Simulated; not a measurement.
# As_Al-Te_O in Al2O3 (R-3c), charge −1

Aim: the structure, spin and electronic states of As_Al-Te_O in Al2O3 (R-3c) with charge −1. The model is a cell of 80 host atoms with 1 Al and 1 O taken out and 1 As and 1 Te put in.

Method: plane-wave PAW DFT, PBEsol; relaxation and single points of a defect supercell at fixed charge in a uniform background.

### 1. Starting point

The cell holds 80 atoms: 31 Al, 1 As, 47 O and 1 Te. Cell: a = 10.278 Å, b = 10.278 Å, c = 10.278 Å, α = 55.3°, β = 55.3°, γ = 55.3°. It derives from Al2O3 (space group R-3c). Nearest the centre at fractional (0.526, 0.352, 0.449): As2 at 0.93 Å, Te49 at 0.93 Å, O18 at 2.13 Å, O47 at 2.19 Å, Al53 at 2.24 Å, O20 at 2.24 Å, O26 at 2.24 Å, Al41 at 2.47 Å. The cell carries charge −1.

Structure file:

```xyz
80
Lattice="4.7733 2.7559 8.6752 -4.7733 2.7559 8.6752 0.0000 -5.5117 8.6752" Properties=species:S:1:pos:R:3 pbc="T T T"
Al    0.0000    0.0000    8.4317
As    0.0000    0.0000   11.0876
Al    0.0000    0.0000    1.9253
Al    0.0000    0.0000    4.5811
O     0.9268   -1.3779    5.4220
O     1.6567    0.1137    7.5908
O    -1.6567   -0.1137    5.4220
O     0.7299    1.4916    5.4220
O    -0.7299   -1.4916    7.5908
O    -0.9268    1.3779    7.5908
Al    0.0000   -2.7559   12.7694
Al    0.0000   -2.7559   15.4252
Al    0.0000   -2.7559    6.2629
Al    0.0000   -2.7559    8.9188
O     0.9268   -4.1338    9.7597
O     1.6567   -2.6422   11.9285
O    -1.6567   -2.8696    9.7597
O     0.7299   -1.2642    9.7597
O    -0.7299   -4.2475   11.9285
O    -0.9268   -1.3779   11.9285
Al   -2.3867    1.3779   12.7694
Al   -2.3867    1.3779   15.4252
Al   -2.3867    1.3779    6.2629
Al   -2.3867    1.3779    8.9188
O    -1.4598    0.0000    9.7597
O    -0.7299    1.4916   11.9285
O    -4.0434    1.2642    9.7597
O    -1.6567    2.8696    9.7597
O    -3.1166   -0.1137   11.9285
O    -3.3135    2.7559   11.9285
Al   -2.3867   -1.3779   17.1070
Al   -2.3867   -1.3779   19.7628
Al   -2.3867   -1.3779   10.6005
Al   -2.3867   -1.3779   13.2564
O    -1.4598   -2.7559   14.0973
O    -0.7299   -1.2642   16.2661
O    -4.0434   -1.4916   14.0973
O    -1.6567    0.1137   14.0973
O    -3.1166   -2.8696   16.2661
O    -3.3135    0.0000   16.2661
Al    2.3867    1.3779   12.7694
Al    2.3867    1.3779   15.4252
Al    2.3867    1.3779    6.2629
Al    2.3867    1.3779    8.9188
O     3.3135    0.0000    9.7597
O     4.0434    1.4916   11.9285
O     0.7299    1.2642    9.7597
O     3.1166    2.8696    9.7597
Te    1.6567   -0.1137   11.9285
O     1.4598    2.7559   11.9285
Al    2.3867   -1.3779   17.1070
Al    2.3867   -1.3779   19.7628
Al    2.3867   -1.3779   10.6005
Al    2.3867   -1.3779   13.2564
O     3.3135   -2.7559   14.0973
O     4.0434   -1.2642   16.2661
O     0.7299   -1.4916   14.0973
O     3.1166    0.1137   14.0973
O     1.6567   -2.8696   16.2661
O     1.4598    0.0000   16.2661
Al    0.0000    2.7559   17.1070
Al    0.0000    2.7559   19.7628
Al    0.0000    2.7559   10.6005
Al    0.0000    2.7559   13.2564
O     0.9268    1.3779   14.0973
O     1.6567    2.8696   16.2661
O    -1.6567    2.6422   14.0973
O     0.7299    4.2475   14.0973
O    -0.7299    1.2642   16.2661
O    -0.9268    4.1338   16.2661
Al    0.0000    0.0000   21.4446
Al    0.0000    0.0000   24.1004
Al    0.0000    0.0000   14.9382
Al    0.0000    0.0000   17.5940
O     0.9268   -1.3779   18.4349
O     1.6567    0.1137   20.6037
O    -1.6567   -0.1137   18.4349
O     0.7299    1.4916   18.4349
O    -0.7299   -1.4916   20.6037
O    -0.9268    1.3779   20.6037
```

Known beforehand: the electronic dielectric constant, (3.29, 3.29, 3.26), and the static one, (9.66, 9.66, 11.75), from a response run on this crystal (DFPT, PBEsol) at that run's own cell.

The cell's shortest repeat is 9.5 Å.

The run is spin-polarised, with the moment locked to 1 μB.

### 2. Relaxing the atoms, PBEsol

Each atom starts 0.05 Å or so off its site in a random direction. Forces are taken at one point at (¼, ¼, ¼). The cell holds 1 electron more than the neutral one, with a uniform background that keeps it neutral on the whole. The electron count is odd, so at least one spin is unpaired; this run locks the moment at 1 μB.

The input, qm1_M1.relax/input.yaml:

```yaml
crystal:
  lattice:
    - [2.38665266, 1.37793456, 4.33762254]
    - [-2.38665266, 1.37793456, 4.33762254]
    - [0.0, -2.75586912, 4.33762254]
  atoms:
    - { symbol: Al, position: [0.6479532, 0.6479532, 0.6479532] }
    - { symbol: Al, position: [0.8520468, 0.8520468, 0.8520468] }
    - { symbol: Al, position: [0.1479532, 0.1479532, 0.1479532] }
    - { symbol: Al, position: [0.3520468, 0.3520468, 0.3520468] }
    - { symbol: O, position: [0.44416831, 0.05583169, 0.75] }
    - { symbol: O, position: [0.94416831, 0.25, 0.55583169] }
    - { symbol: O, position: [0.05583169, 0.75, 0.44416831] }
    - { symbol: O, position: [0.75, 0.44416831, 0.05583169] }
    - { symbol: O, position: [0.25, 0.55583169, 0.94416831] }
    - { symbol: O, position: [0.55583169, 0.94416831, 0.25] }
  supercell: [2, 2, 2]
  defects:
    - { substitution: { at: 1, symbol: As } }
    - { substitution: { at: 48, symbol: Te } }
total_charge: -1
basis:
  ecutwfc: 420
  xc_grid: 2
hamiltonian:
  xc: pbesol
  pseudopotentials: { kind: paw, paw: { folder: soft_1 }, xc_functional: pbe }
kpoints:
  mp_grid: { grid: [1, 1, 1], shift: [0.25, 0.25, 0.25] }
magnetization:
  spin_polarized: true
  initial_magnetization: 1
  spin_locking: { lock_magnetization: hard }
scf:
  occupations: { method: fixed }
  max_iter: 60
output:
  forces: true
  charged_corrections:
    epsilon: [3.29, 3.29, 3.26]
    static_epsilon: [9.66, 9.66, 11.75]
    defect_position: [0.525512, 0.35197, 0.449054]
relax:
  f_tol: 0.02
  max_steps: 80
  random_displacement: { amplitude: 0.05, seed: 1188 }
checkpoint:
  write: "../qm1_M1.relax.run"
  compress: false
  write_wavefunctions: true
  write_every: 100000
```

Launch:

```sh
$ dft run input.yaml --threads 4 --pin off --max-ram 7536MiB --backend cpu --events-out ev --progress --plain --runs-dir out
```

Numbers of over 12 decimals in the logs are rounded to 6 here.

The log of the run:

```text
[... repeated set-up lines and file paths are left out, and long positions are rounded to six places ...]
Engine: dft, aarch64-unknown-linux-gnu
Pseudopotentials: kind: paw
Pseudopotential: Al, paw, valence charge 3, recommended cutoff 420 eV (normal), soft_1/Al.paw
Pseudopotential: As, paw, valence charge 15, recommended cutoff 420 eV (normal), soft_1/As.paw
Pseudopotential: O, paw, valence charge 6, recommended cutoff 420 eV (normal), soft_1/O.paw
Pseudopotential: Te, paw, valence charge 16, recommended cutoff 420 eV (normal), soft_1/Te.paw
Functional definition: PBEsol
  exchange = pbesol_x
  correlation = pbesol_c
Crystal: 80 atoms, lattice volume = 684.717 Å³
Basis set: ecut = 420 eV, 13355 PW (Γ), exchange–correlation on 144×144×144 points (8 copies of the dense FFT grid, shifted against one another)
Bands: 284, of which v1, the nominal top of the filled ones, is band 204 counted from 1 (203 counted from 0)
Symmetry: 1 space group operations
k-points: 1
Non-local potential: Al, projectors of the file, l = 0: 2, l = 1: 2, l = 2: 1
Non-local potential: As, projectors of the file, l = 0: 2, l = 1: 2, l = 2: 3, l = 3: 1
Non-local potential: O, projectors of the file, l = 0: 2, l = 1: 2, l = 2: 1
Non-local potential: Te, projectors of the file, l = 0: 2, l = 1: 2, l = 2: 2, l = 3: 1
PAW form: soft (Blöchl's): semilocal exchange-correlation on the pseudo side does not see the compensation charge
PAW frozen core: Al, regenerated for the run's functional, and the local potential with it (the file was generated under x = pbe(κ = 0.804, μ = 0.219515), c = pbe(β = 0.066725))
PAW frozen core: As, regenerated for the run's functional, and the local potential with it (the file was generated under x = pbe(κ = 0.804, μ = 0.219515), c = pbe(β = 0.066725))
PAW frozen core: O, regenerated for the run's functional, and the local potential with it (the file was generated under x = pbe(κ = 0.804, μ = 0.219515), c = pbe(β = 0.066725))
PAW frozen core: Te, regenerated for the run's functional, and the local potential with it (the file was generated under x = pbe(κ = 0.804, μ = 0.219515), c = pbe(β = 0.066725))
PAW one-centre angular grid: Al, 110 points (default); XC on 64 Gauss nodes
PAW one-centre angular grid: As, 590 points (default); XC on 64 Gauss nodes
PAW one-centre angular grid: O, 110 points (default); XC on 64 Gauss nodes
PAW one-centre angular grid: Te, 590 points (default); XC on 64 Gauss nodes
Initial density: superposition of atomic densities (chi_scale 0.1, normalization cell, long waves kept (reshape's long-wave potential 0.88 eV rms))
Starting moments: Σ|m| = 1 μB on 80 of 80 sites
Initial wavefunctions: pseudopotential atomic-orbital guess
Functional: x = pbesol(κ = 0.804, μ = 0.123457), c = pbesol(β = 0.046)
SCF iter   1: F=—  HF=-54441.615231 eV  |F-HF|=—  |Δ(HF+E_count)|=         —  Δρ=5.44e-2 (↑5.44e-2 ↓5.35e-2)  dr2=1.13e2  dr2_m=1.39e-1  M=1.000 μB ∫|m|=1.027 μB  β_m=0.30  ethr=3.10e-3  ⟨swp⟩=8.0  Hψ=1874  notcnv=0  defer=154
preconditioner: auto → Resta (q_TF=auto, 2.502 Å⁻¹)  ε∞=3.4  [insulator: Δε(μ)=0.061 eV  Ē_g=18.012 eV  n_scr=174 (ndim 8)  ℏωp=27.9 eV  f_vac=0.000  ε∞_Penn≈3.4]
spin=Collinear: Resta preconditioning applied to the charge; magnetization (m = ρ↑ − ρ↓) channel mixes plain (no charge-response kernel on spin).
SCF iter   2: F=—  HF=-54419.235795 eV  |F-HF|=—  |Δ(HF+E_count)|=    2.24e1  Δρ=3.04e-2 (↑3.04e-2 ↓2.94e-2)  dr2=4.03e1  dr2_m=1.01e-1  M=1.000 μB ∫|m|=1.022 μB  β_m=0.48  ethr=3.10e-3  ⟨swp⟩=5.0  Hψ=1026  notcnv=0  defer=155
SCF iter   3: F=—  HF=-54408.482230 eV  |F-HF|=—  |Δ(HF+E_count)|=    1.08e1  Δρ=1.25e-2 (↑1.25e-2 ↓1.05e-2)  dr2=2.38e0  dr2_m=9.13e-2  M=1.000 μB ∫|m|=1.038 μB  β_m=0.52  ethr=3.10e-3  ⟨swp⟩=5.0  Hψ=1028  notcnv=0  defer=156
SCF iter   4: F=—  HF=-54407.997867 eV  |F-HF|=—  |Δ(HF+E_count)|=   4.84e-1  Δρ=5.99e-3 (↑5.99e-3 ↓5.44e-3)  dr2=4.95e-1  dr2_m=2.72e-2  M=1.000 μB ∫|m|=1.032 μB  β_m=0.67  ethr=5.85e-4  ⟨swp⟩=4.0  Hψ=994  notcnv=0  defer=157
SCF iter   5: F=—  HF=-54407.947307 eV  |F-HF|=—  |Δ(HF+E_count)|=   5.06e-2  Δρ=2.15e-3 (↑2.15e-3 ↓1.87e-3)  dr2=8.47e-2  dr2_m=1.12e-3  M=1.000 μB ∫|m|=1.026 μB  β_m=0.63  ethr=1.22e-4  ⟨swp⟩=3.5  Hψ=992  notcnv=0  defer=157
SCF iter   6: F=—  HF=-54407.935186 eV  |F-HF|=—  |Δ(HF+E_count)|=   1.21e-2  Δρ=4.65e-4 (↑4.33e-4 ↓4.65e-4)  dr2=3.50e-3  dr2_m=1.56e-4  M=1.000 μB ∫|m|=1.027 μB  β_m=0.68  ethr=2.08e-5  ⟨swp⟩=4.5  Hψ=829  notcnv=0  defer=157
SCF iter   7: F=—  HF=-54407.936637 eV  |F-HF|=—  |Δ(HF+E_count)|=   1.45e-3  Δρ=2.12e-4 (↑2.12e-4 ↓1.89e-4)  dr2=7.78e-4  dr2_m=2.05e-5  M=1.000 μB ∫|m|=1.027 μB  β_m=0.68  ethr=8.60e-7  ⟨swp⟩=2.0  Hψ=974  notcnv=0  defer=157
SCF iter   8: F=—  HF=-54407.936740 eV  |F-HF|=—  |Δ(HF+E_count)|=   1.02e-4  Δρ=5.68e-5 (↑5.68e-5 ↓5.66e-5)  dr2=7.47e-5  dr2_m=1.52e-6  M=1.000 μB ∫|m|=1.028 μB  β_m=0.73  ethr=1.91e-7  ⟨swp⟩=2.0  Hψ=828  notcnv=0  defer=157
SCF iter   9: F=—  HF=-54407.936762 eV  |F-HF|=—  |Δ(HF+E_count)|=   2.27e-5  Δρ=2.20e-5 (↑2.07e-5 ↓2.20e-5)  dr2=1.06e-5  dr2_m=7.44e-8  M=1.000 μB ∫|m|=1.028 μB  β_m=0.73  ethr=2.46e-9  ⟨swp⟩=5.0  Hψ=1780  notcnv=0
SCF iter  10: F=-54407.936762 eV  HF=-54407.936763 eV  |F-HF|=7.05e-7  |Δ(HF+E_count)|=   4.88e-7  Δρ=8.42e-6 (↑8.27e-6 ↓8.42e-6)  dr2=1.73e-6  dr2_m=1.03e-8  M=1.000 μB ∫|m|=1.028 μB  ethr=2.46e-9  ⟨swp⟩=5.0  Hψ=1401  notcnv=0
SCF 1 converged in 10 iterations: F = -54407.936762 eV  dr2 = 1.73e-6
  greatest PAW one-centre occupation: 1.002 electrons in one spin orbital (limit 2), on the Te atom at site 48 (counted from 0), in its partial waves of l = 2
relax step   1: F+E_penalty+E_count = -54407.93676198 eV  Δ(F+E_penalty+E_count) = +0.000e0 eV  max|allowed force component| = 2.593e1 eV/Å  Δτ_max = 0.0000 Å  (10 SCF iters, dr2 threshold 1.00e-5 eV, accepted)
[... the SCF cycles and remarks between the steps are left out from here to the last step ...]
relax step   2: F+E_penalty+E_count = -54418.66868841 eV  Δ(F+E_penalty+E_count) = -1.073e1 eV  max|allowed force component| = 9.930e0 eV/Å  Δτ_max = 0.1946 Å  (6 SCF iters, dr2 threshold 1.00e-4 eV, accepted)
relax step   3: F+E_penalty+E_count = -54424.65243281 eV  Δ(F+E_penalty+E_count) = -5.984e0 eV  max|allowed force component| = 5.631e0 eV/Å  Δτ_max = 0.2000 Å  (8 SCF iters, dr2 threshold 1.00e-4 eV, accepted)
relax step   4: F+E_penalty+E_count = -54427.85225505 eV  Δ(F+E_penalty+E_count) = -3.200e0 eV  max|allowed force component| = 2.260e0 eV/Å  Δτ_max = 0.1976 Å  (7 SCF iters, dr2 threshold 1.00e-4 eV, accepted)
relax step   5: F+E_penalty+E_count = -54428.83233225 eV  Δ(F+E_penalty+E_count) = -9.801e-1 eV  max|allowed force component| = 1.107e0 eV/Å  Δτ_max = 0.2000 Å  (6 SCF iters, dr2 threshold 1.00e-4 eV, accepted)
relax step   6: F+E_penalty+E_count = -54429.07463605 eV  Δ(F+E_penalty+E_count) = -2.423e-1 eV  max|allowed force component| = 1.323e0 eV/Å  Δτ_max = 0.2000 Å  (6 SCF iters, dr2 threshold 1.00e-4 eV, accepted)
relax step   7: F+E_penalty+E_count = -54429.19918322 eV  Δ(F+E_penalty+E_count) = -1.245e-1 eV  max|allowed force component| = 2.287e-1 eV/Å  Δτ_max = 0.0885 Å  (6 SCF iters, dr2 threshold 1.00e-4 eV, accepted)
relax step   8: F+E_penalty+E_count = -54429.22276768 eV  Δ(F+E_penalty+E_count) = -2.358e-2 eV  max|allowed force component| = 1.641e-1 eV/Å  Δτ_max = 0.0195 Å  (6 SCF iters, dr2 threshold 3.27e-6 eV, accepted)
relax step   9: F+E_penalty+E_count = -54429.21139972 eV  Δ(F+E_penalty+E_count) = +1.137e-2 eV  max|allowed force component| = 5.049e-1 eV/Å  Δτ_max = 0.1854 Å  (8 SCF iters, dr2 threshold 1.68e-6 eV, rejected (line search))
relax step  10: F+E_penalty+E_count = -54429.24680679 eV  Δ(F+E_penalty+E_count) = -2.404e-2 eV  max|allowed force component| = 5.732e-2 eV/Å  Δτ_max = 0.0904 Å  (9 SCF iters, accepted)
relax step  11: F+E_penalty+E_count = -54429.24895841 eV  Δ(F+E_penalty+E_count) = -2.152e-3 eV  max|allowed force component| = 7.382e-2 eV/Å  Δτ_max = 0.0379 Å  (8 SCF iters, dr2 threshold 4.01e-7 eV, accepted)
relax step  12: F+E_penalty+E_count = -54429.24722616 eV  Δ(F+E_penalty+E_count) = +1.732e-3 eV  max|allowed force component| = 1.518e-1 eV/Å  Δτ_max = 0.0407 Å  (8 SCF iters, dr2 threshold 6.65e-7 eV, rejected (line search))
relax step  13: F+E_penalty+E_count = -54429.25080719 eV  Δ(F+E_penalty+E_count) = -1.849e-3 eV  max|allowed force component| = 3.453e-2 eV/Å  Δτ_max = 0.0140 Å  (8 SCF iters, accepted)
relax step  14: F+E_penalty+E_count = -54429.25099082 eV  Δ(F+E_penalty+E_count) = -1.836e-4 eV  max|allowed force component| = 2.125e-2 eV/Å  Δτ_max = 0.0030 Å  (5 SCF iters, accepted)
SCF iter   1: F=—  HF=-54429.250612 eV  |F-HF|=—  |Δ(HF+E_count)|=         —  Δρ=4.43e-5 (↑4.43e-5 ↓4.36e-5)  dr2=3.97e-5  dr2_m=6.68e-7  M=1.000 μB ∫|m|=1.072 μB  β_m=0.30  ethr=1.16e-7  ⟨swp⟩=4.0  Hψ=1099  notcnv=0  defer=157
SCF iter   2: F=—  HF=-54429.251077 eV  |F-HF|=—  |Δ(HF+E_count)|=   4.65e-4  Δρ=2.93e-5 (↑2.93e-5 ↓2.89e-5)  dr2=1.71e-5  dr2_m=3.49e-7  M=1.000 μB ∫|m|=1.072 μB  β_m=0.57  ethr=9.75e-9  ⟨swp⟩=2.0  Hψ=586  notcnv=0  defer=151
SCF iter   3: F=—  HF=-54429.251072 eV  |F-HF|=—  |Δ(HF+E_count)|=   5.13e-6  Δρ=5.36e-6 (↑5.36e-6 ↓5.31e-6)  dr2=5.66e-7  dr2_m=1.48e-8  M=1.000 μB ∫|m|=1.072 μB  β_m=0.63  ethr=4.20e-9  ⟨swp⟩=2.0  Hψ=824  notcnv=0  defer=151
SCF iter   4: F=—  HF=-54429.251072 eV  |F-HF|=—  |Δ(HF+E_count)|=   7.48e-9  Δρ=2.34e-6 (↑2.34e-6 ↓2.22e-6)  dr2=1.02e-7  dr2_m=1.22e-9  M=1.000 μB ∫|m|=1.072 μB  β_m=0.73  ethr=2.46e-11  ⟨swp⟩=4.0  Hψ=1683  notcnv=0
SCF iter   5: F=-54429.251072 eV  HF=-54429.251072 eV  |F-HF|=6.62e-9  |Δ(HF+E_count)|=   7.67e-9  Δρ=6.54e-7 (↑6.52e-7 ↓6.54e-7)  dr2=9.43e-9  dr2_m=2.79e-11  M=1.000 μB ∫|m|=1.072 μB  ethr=2.46e-11  ⟨swp⟩=3.5  Hψ=1391  notcnv=0
SCF 15 converged in 5 iterations: F = -54429.251072 eV  dr2 = 9.43e-9
relax step  15: F+E_penalty+E_count = -54429.25107161 eV  Δ(F+E_penalty+E_count) = -8.079e-5 eV  max|allowed force component| = 4.377e-3 eV/Å  Δτ_max = 0.0012 Å  (5 SCF iters, accepted)
NSCF: frozen V_eff on 1 k-points
the band table was solved once a step of the walk had ended and its energy, with any forces and stress, was formed, with the checks that follow a solve (2783 applications of the Hamiltonian). They found nothing against the state; [...]
SCF converged after 5 iterations
Magnetization: 1.0000 μB (204.0000 up, 203.0000 down)
Absolute magnetization: 1.0730 μB (∫|ρ↑−ρ↓|, with the PAW one-centre terms)
Spin contamination: 0.0018 ħ² per cell (⟨S²⟩ above its minimum at these occupations)
Per-site moments (μB) at R_I (Å): [(-0.000319694, 0.775531), (0.158185, 0.790779), (1.68813117088373e-5, 0.763547), [... 77 left out ...]
Free energy (F): -54429.251072 eV
Harris-Foulkes:  -54429.251072 eV  (|F-HF|=6.62e-9)
Internal energy: -54429.251072 eV  (E = F + TS)
E sigma→0 (E₀):  -54429.251072 eV
Fermi energy:    12.175959 (↑ 12.175959, ↓ 10.650193) eV
--- Per-component energies (eV) ---
  E_band       = 234.421902
  E_kinetic    = 9244.209287
  E_local      = -19012.971387  (includes V_loc(G=0)·N_el)
  E_nonlocal   = 2464.169654
  E_hartree    = 7875.626583
  E_xc         = -4790.900803
  E_vxc        = -5505.199873  (∫ρ·V_xc dr)
  E_paw        = -28143.883686  (= ΣΔE_a)
  E_vpaw       = -2707.076163  (= ΣTr[D̂ρ^β])
  E_aug_tail   = 0.037337  (compensation charges beyond the density's cutoff)
  E_ewald      = -22069.131140
  E_core_change = 3.593084  (= ΣΔE_core)
  E_smearing   = -0.000000  (= −TS)
  E_closure    = -0.000000  (closes the sum)
  E_deformation_potential = -19.194460  (in the stress; not in F)
  Σ components = -54429.251072   (vs F -54429.251072, Δ=0.00e0)
--- Forces (eV/Å), atoms counted from 1 ---
  atom   1  Al    -0.00078840     0.00001346    -0.00203590
  atom   2  As    -0.00390272     0.00203803    -0.00005649
  [... 13 atoms left out ...]
  atom  16  O     -0.00068364     0.00039357     0.00176710
  [... 1 atom left out ...]
  atom  18  O     -0.00154288    -0.00057260    -0.00093147
  [... 1 atom left out ...]
  atom  20  O      0.00028060     0.00223304     0.00145723
  [... 5 atoms left out ...]
  atom  26  O     -0.00003977    -0.00085149    -0.00133214
  [... 14 atoms left out ...]
  atom  41  Al     0.00031764    -0.00193194     0.00348406
  [... 5 atoms left out ...]
  atom  47  O     -0.00033462    -0.00114726    -0.00087686
  [... 1 atom left out ...]
  atom  49  Te     0.00014395    -0.00034109     0.00286178
  [... 3 atoms left out ...]
  atom  53  Al     0.00041228    -0.00247342    -0.00156859
  atom  54  Al    -0.00085612    -0.00190778     0.00005175
  [... 26 atoms left out ...]
  max |Σ_I F_I| component: 2.81e-5 eV/Å
--- Charged-cell corrections in eV (Makov–Payne, q = -1.000 e, ε = [9.660, 9.660, 11.750]) ---
  F (periodic)     = -54429.251072  (uncorrected; the corrections below are reported, never added to it)
  E_corr1          = +0.228800  (monopole, q²α_M/2ε̄L, of the cell on which ε is isotropic)
  F Makov-Payne    = -54429.022272  (F + E_corr1; no measured alignment; for a localised charge, not one spread in a band: unchecked)
  no potential alignment in this run, which stands beside a crystal: run the host's input off dft write-host-input, and read the two finished runs by dft place-levels (neither reads a slab, a wire or a sheet, whose cell leaves a vacuum)
--- Band table (eV) ---
  k-point 0 ↑: bands = ["-25.2967", "-25.2004", "-25.1394", "-25.0278", [... 276 left out ...] "21.1609", "21.2245", "21.2357", "21.2926"]
  k-point 0 ↓: bands = ["-25.2924", "-25.1973", "-25.1290", "-25.0198", [... 276 left out ...] "21.1724", "21.2329", "21.2521", "21.3027"]
--- Relaxed structure (15 steps of the walk, 13 accepted, 0 SCFs on fresh bases) ---
  F+E_penalty+E_count = -54429.25107161 eV   max|allowed force component| = 4.377e-3 eV/Å
  atoms:
    - { symbol: Al, position: [0.325547, 0.326735, 0.333075] }
    - { symbol: As, position: [0.373425, 0.531006, 0.430357] }
    [... 13 atoms left out ...]
    - { symbol: O, position: [0.467002, 0.114860, 0.790357] }
    [... 1 atom left out ...]
    - { symbol: O, position: [0.365104, 0.196673, 0.537767] }
    [... 1 atom left out ...]
    - { symbol: O, position: [0.240322, 0.459222, 0.670437] }
    [... 5 atoms left out ...]
    - { symbol: O, position: [0.497719, 0.664838, 0.219898] }
    [... 14 atoms left out ...]
    - { symbol: Al, position: [0.867548, 0.339276, 0.286333] }
    [... 5 atoms left out ...]
    - { symbol: O, position: [0.525953, 0.381743, 0.193441] }
    [... 1 atom left out ...]
    - { symbol: Te, position: [0.616325, 0.295843, 0.437132] }
    [... 3 atoms left out ...]
    - { symbol: Al, position: [0.553354, 0.050119, 0.589197] }
    - { symbol: Al, position: [0.684982, 0.169993, 0.686254] }
    [... 26 atoms left out ...]
```

Run time: 4.8 min. Hardware: 4 threads of Arm Neoverse V1, shared host; peak memory 2.4 GiB; 19 min of CPU time.

The steps of the relaxation:

```csv
step,energy less that of the first step (eV),largest force component (eV/Å)
1,0.0000,25.9303
2,-10.7319,9.9301
3,-16.7157,5.6310
4,-19.9155,2.2600
5,-20.8956,1.1074
6,-21.1379,1.3230
7,-21.2624,0.2287
8,-21.2860,0.1641
9,-21.2746,0.5049
10,-21.3100,0.0573
11,-21.3122,0.0738
12,-21.3105,0.1518
13,-21.3140,0.0345
14,-21.3142,0.0212
15,-21.3143,0.0044
```

Relaxation steps 9, 12 were tried and not accepted.

The atoms that moved most (Å, from the sites as typed, ahead of the random displacement, the mean shift of all atoms taken out):

```csv
atom,dx,dy,dz,length
As2,-0.751,0.124,0.496,0.909
O26,-0.066,0.504,0.069,0.513
Al41,0.136,0.374,0.188,0.440
O25,-0.212,-0.200,-0.311,0.426
O20,-0.117,-0.385,-0.039,0.405
Te49,-0.126,0.222,-0.219,0.336
Al53,0.017,-0.202,-0.250,0.322
O18,0.075,-0.148,-0.217,0.273
```

The largest force component ends at 0.0044 eV/Å, within the tolerance of 0.02 eV/Å. The energy fell by 21.31 eV, counted from the randomly displaced start.

The atoms nearest to the centre after the run:

```csv
atom,distance (Å)
Te49,0.746
As2,1.592
O18,2.393
O47,2.464
Al53,2.482
O20,2.565
O26,2.660
Al54,2.829
O16,2.855
Al41,2.866
```

Among the bonds that opened: O18–As2 1.97 to 2.99 Å; O47–As2 1.97 to 2.81 Å.

(Part 1 of 2 ends here.)

[Logs are printed without paths, hosts, clocks, repeated set-up lines and the standing remarks that a program may print on its own settings, such as how far it seeks lower states.]

[Hosts, paths, dates, database ids (printed as entryN), source tags and the programs' standing remarks are cut or masked in the printed files.]

[A defect's name tells the site on which it was built; relaxed atoms can leave that site.]

[For some hosts the program warned that the k-mesh of the response run may be too coarse for force constants and the static dielectric constant; such warnings are not shown here.]
